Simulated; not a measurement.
Entries from a set of simulations; values are calculated unless marked as measured.

**Bare MgSe nanowire along [001] (64 atoms): repeated cells from small to large**

The cell holds 64 atoms: 32 Mg and 32 Se. Cell: a = 18.177 Å, b = 18.177 Å, c = 10.902 Å, α = 90.0°, β = 90.0°, γ = 90.0°. It derives from MgSe (rock-salt). square section of size parameter 4.53 A cut from rock-salt MgSe (a = 5.451 A) along [001], 2 periods, 10 A of vacuum; not relaxed, displaced by a Gaussian of 0.02 A. Vacuum lies along a and b. The structure's axis is c.

```yaml
method: Kohn-Sham DFT, PBE, PAW (set soft_2, large core), plane waves (and 1 further level or step)
program: unnamed code
settings_of_one_run: cutoff 420 eV, 1×1×2 k-mesh, Fermi-Dirac occupations, smearing width 0.05 eV, threads 8, outputs asked (dos, eigenvalues, forces, populations), repeats 1×1×1, PAW set soft 2
cost: 5 runs, 6.1 min in all on 8 threads of Arm Neoverse V2, shared host (the runs of this entry)
notes: The database entry behind the starting cell differs from later determinations by our own check (0.1 to 0.3 % short, probably kX units). The program’s warnings: datasets by core. The highest filled and lowest empty levels differ by 1.70 eV (on the run’s k-points); a semilocal functional tends to put such gaps too low. The geometry was built by rule, was displaced at random and isn’t relaxed at this level: its force components are 0.34 eV/Å r.m.s. Beside vacuum, support functions can miss their usual error bounds without a warning.
free_energy_per_atom: -2252.0468 eV/atom
r_m_s_force_component: 0.3425 eV/Å
spacing_of_highest_filled_and_lowest_empty_level: 1.703 eV
wall_time_of_the_5_dft_runs: 6.1 min
```

Repeating the cell at Γ samples more k-points: in plane waves the energy difference from the dense mesh goes from -1.28 meV/atom at 64 atoms to 0 at 128, and the force difference from 10 to 0.005 meV/Å; the gap goes from 1.76 to 1.70 eV. At equal size the support functions lie 0.65 meV/atom below plane waves, likely because their grid holds more waves than 420 eV; no run tests this.

[Logs are printed without paths, hosts, clocks, repeated set-up lines and the standing remarks that a program may print on its own settings, such as how far it seeks lower states.]

[Hosts, paths, dates, database ids (printed as entryN), source tags and the programs' standing remarks are cut or masked in the printed files.]
